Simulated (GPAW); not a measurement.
**Energy-loss spectra of In at finite momentum**

What would EELS show for In at finite q?

Calculated with GPAW 26.7.0; DFT, PBE, plane-wave PAW (GPAW data sets), scalar-relativistic, RPA, finite momentum transfer.

### Step 1. The starting structure

The structure is tetragonal, space group I4/mmm (No. 139). Conventional cell: a = 3.251 Å, b = 3.251 Å, c = 4.947 Å, α = 90.00°, β = 90.00°, γ = 90.00°. Nearest to In lie 12 In at 3.25 to 3.38 Å.

Coordinates:

```cif
data_structure
_symmetry_space_group_name_H-M 'P 1'
_symmetry_Int_Tables_number 1
_cell_length_a 3.3769
_cell_length_b 3.3769
_cell_length_c 3.3769
_cell_angle_alpha 122.453
_cell_angle_beta 122.453
_cell_angle_gamma 85.801
_cell_volume 26.14
loop_
_atom_site_label
_atom_site_type_symbol
_atom_site_fract_x
_atom_site_fract_y
_atom_site_fract_z
_atom_site_occupancy
In1 In 0.00000 0.00000 0.00000 1
```

### Step 2. Bands for the response

The response needs many more empty bands than the density does.

This step: DFT, PBE, plane-wave PAW (GPAW data sets), scalar-relativistic, bands at fixed density (GPAW 26.7.0).

nscf.py

```python
from ase.dft.bandgap import bandgap
from gpaw import GPAW, FermiDirac

calc = GPAW('gs.gpw').fixed_density(kpts={'size': (19, 19, 19), 'gamma': True}, nbands=35, convergence={'bands': 29},
                                    occupations=FermiDirac(0.05), txt='nscf.txt')
print('gap (eV)', bandgap(calc, output=None)[0])
print('direct gap (eV)', bandgap(calc, direct=True, output=None)[0])
print('top band over the Fermi level (eV)', min(calc.get_eigenvalues(kpt=k)[28] for k in range(len(calc.get_ibz_k_points()))) - calc.get_fermi_level())
calc.write('full.gpw', mode='all')
```

Started as:

```sh
$ OMP_NUM_THREADS=1 python nscf.py
```

Numbers of over 12 decimals in the logs are rounded to 6 here.

The log of the run:

```text
Diagonalizing LCAO Hamiltonian
Converting LCAO to pw mode
convergence criteria:
- Maximum integral of absolute [eigenst]ate change: 4e-08 eV^2 / valence electron
maximum number of iterations: 150

SCF iterations
|iter     |      energy | eigst |  dens |
|iter:   1||             | +3.63 |       |
|iter:   2||             | +2.08 |       |
|iter:   3||             | +0.16 |       |
[...]
|iter:   9||             | -6.36 |       |
|iter:  10||             | -6.98 |       |
|iter:  11||             | -7.52c|       |
SCF steps: 11
  __  _  _
 | _ |_)|_||  |
 |__||  | ||/\| - 26.7.0

Versions:
  Python: 3.12.14
  ASE:    3.29.0
  Numpy:  2.5.5
  Scipy:  1.18.1
  Libxc:  7.0.0

Input parameters:
  mode=PW(ecut=500.0),
  convergence={'bands': 29},
  gpts=array([18, 18, 18]),
  kpts=MonkhorstPack(size=(19, 19, 19), gamma=True),
  maxiter=150,
  nbands=35,
  occupations=Occupations(name='fermi-dirac', width=0.05, fixmagmom=False),
  parallel={},
  xc=XC(name='PBE')

--- standard output ---
gap (eV) 0.0
direct gap (eV) 0.0
top band over the Fermi level (eV) 41.153040
```

Elapsed: 5 min, on 1 thread of Arm Neoverse V1, shared host; peak memory 0.4 GiB.

### Step 3. Loss at finite momentum

The inverse dielectric function at finite momentum is what electrons and inelastic X-rays measure.

This step: DFT, PBE, plane-wave PAW (GPAW data sets), scalar-relativistic, RPA, finite momentum transfer (GPAW 26.7.0).

eels.py

```python
import numpy as np
from gpaw.response.df import DielectricFunction

df = DielectricFunction('full.gpw', frequencies={'type': 'nonlinear', 'domega0': 0.03, 'omega2': 8},
                        ecut=50,
                        eta=0.15,
                        nbands=29,
                        txt='df.txt')
for i, q_c in enumerate([[0.0526315789, 0.0000000000, 0.0000000000], [0.1578947368, 0.0000000000, 0.0000000000], [0.2105263158, 0.0000000000, 0.0000000000], [0.2631578947, 0.0000000000, 0.0000000000], [0.3684210526, 0.0000000000, 0.0000000000], [0.4210526316, 0.0000000000, 0.0000000000]]):
    df.get_eels_spectrum(xc='RPA', q_c=np.array(q_c), filename=f'eels_{i}.csv')
```

Started as:

```sh
$ OMP_NUM_THREADS=1 python eels.py
```

The log of the run:

```text
Using integrator: PointIntegrator
NonLinearFrequencyDescriptor(from 0.000 to 64.819 eV, 497 points)
Nonperiodic BCs:  [False False False]
Using integrator: PointIntegrator
NonLinearFrequencyDescriptor(from 0.000 to 64.819 eV, 497 points)
Nonperiodic BCs:  [False False False]
Using integrator: PointIntegrator

Calculating chi0 body with:
    Ground state adapter containing:
    Number of spins: 1
    Number of kpoints: 6859
    Number of irreducible kpoints: 550
    Number of completely occupied states: 6
    Number of partially occupied states: 8

    Linear response parametrization:
    q_c: [0.0526315789, 0.0, 0.0]
    Number of frequency points: 497
    Planewave cutoff: 50.0
    Number of bands: 29
    Number of planewaves: 15
    Broadening (eta): 0.15

Integrating chi0 body.

Symmetries of q_c:
    Direct symmetries (Uq -> q): 2
    Indirect symmetries (TUq -> q): 0
In total 2 allowed symmetries.

3610 groups of equivalent kpoints. 47.368421% reduction.

Integral kind: spectral function
```

Wall time 11 min (1 thread); peak memory 0.22 GiB.

This step gave:

- centre of weight of the strongest loss peak in the window: 11.31 eV

The loss function −Im 1/ε(q,E) has structure finer than the step of the table below, so its rows give means over 1 eV, whole bins alone (the curve runs from 0 to 36 eV). Peaks (eV: height): q = 0.12 Å⁻¹ 11.3: 12.5; q = 0.37 Å⁻¹ 11.8: 9.23; q = 0.49 Å⁻¹ 12.2: 7.39; q = 0.61 Å⁻¹ 12.8: 6.65; q = 0.85 Å⁻¹ 14.0: 2.80.

The momentum lies along (0.00, 0.84, 0.55); sum at mesh points, not converged in k. Loss function −Im 1/ε(q,E) against energy loss; means over each step:

```
energy loss (eV)  q = 0.12 Å⁻¹  q = 0.37 Å⁻¹  q = 0.49 Å⁻¹  q = 0.61 Å⁻¹  q = 0.85 Å⁻¹  q = 0.97 Å⁻¹
               1       0.00688        0.0137        0.0176        0.0202        0.0231        0.0239
               2        0.0113        0.0301        0.0327        0.0378        0.0427        0.0458
               3        0.0182        0.0529        0.0687        0.0585        0.0666        0.0664
               4        0.0251        0.0407        0.0666         0.105         0.101        0.0995
               5        0.0343        0.0342        0.0694        0.0854         0.142         0.158
               6        0.0478        0.0411        0.0671         0.108         0.126         0.126
               7        0.0684        0.0582        0.0565         0.121         0.171         0.174
               8         0.112         0.102         0.101         0.129         0.204         0.202
               9         0.222         0.197         0.184         0.162         0.252         0.251
              10         0.694         0.524         0.385         0.279         0.314         0.316
              11          6.65          2.42          1.13         0.589         0.389         0.396
              12          2.53          5.68          5.26          2.28         0.516         0.489
              13         0.358         0.817          1.86          4.13         0.976         0.637
              14         0.243         0.316         0.413         0.748          2.30         0.994
              15         0.492         0.547         0.616         0.733          1.49          1.22
              16         0.516         0.562         0.610         0.695          1.21          1.36
              17         0.501         0.527         0.558         0.609         0.924          1.39
              18         0.532         0.541         0.560         0.592         0.779          1.02
              19         0.575         0.583         0.593         0.617         0.714         0.888
              20         0.557         0.560         0.571         0.584         0.693         0.823
              21         0.488         0.490         0.494         0.514         0.586         0.651
              22         0.400         0.411         0.421         0.432         0.466         0.484
              23         0.334         0.343         0.350         0.358         0.376         0.383
              24         0.350         0.356         0.361         0.364         0.358         0.363
              25         0.392         0.389         0.384         0.377         0.348         0.349
              26         0.407         0.400         0.392         0.379         0.350         0.347
              27         0.305         0.303         0.298         0.292         0.282         0.280
              28         0.230         0.230         0.227         0.224         0.219         0.219
              29         0.233         0.232         0.231         0.228         0.226         0.224
              30         0.238         0.238         0.235         0.230         0.227         0.225
              31         0.240         0.238         0.234         0.230         0.226         0.223
              32         0.259         0.251         0.247         0.242         0.236         0.232
              33         0.266         0.257         0.251         0.247         0.238         0.233
              34         0.294         0.286         0.278         0.274         0.261         0.253
              35         0.299         0.291         0.284         0.278         0.263         0.255
```

### Step 4. What came out

* centre of weight of the strongest loss peak in the window (loss at finite momentum, q = 0.12 per Å): 11.3 eV

What this shows: At q = 0.12 Å⁻¹ the loss function has distinct maxima near 11.3 eV. Heights and fine structure depend on the k-mesh and the broadening typed. The window ends at 36 eV, and stronger loss can lie above it. 

[Machine, clock and banner lines and Python warnings are left out of the logs.]

[Logs are printed without paths, hosts, clocks, repeated set-up lines and the standing remarks that a program may print on its own settings, such as how far it seeks lower states.]

[Hosts, paths, dates, database ids (printed as entryN), source tags and the programs' standing remarks are cut or masked in the printed files.]
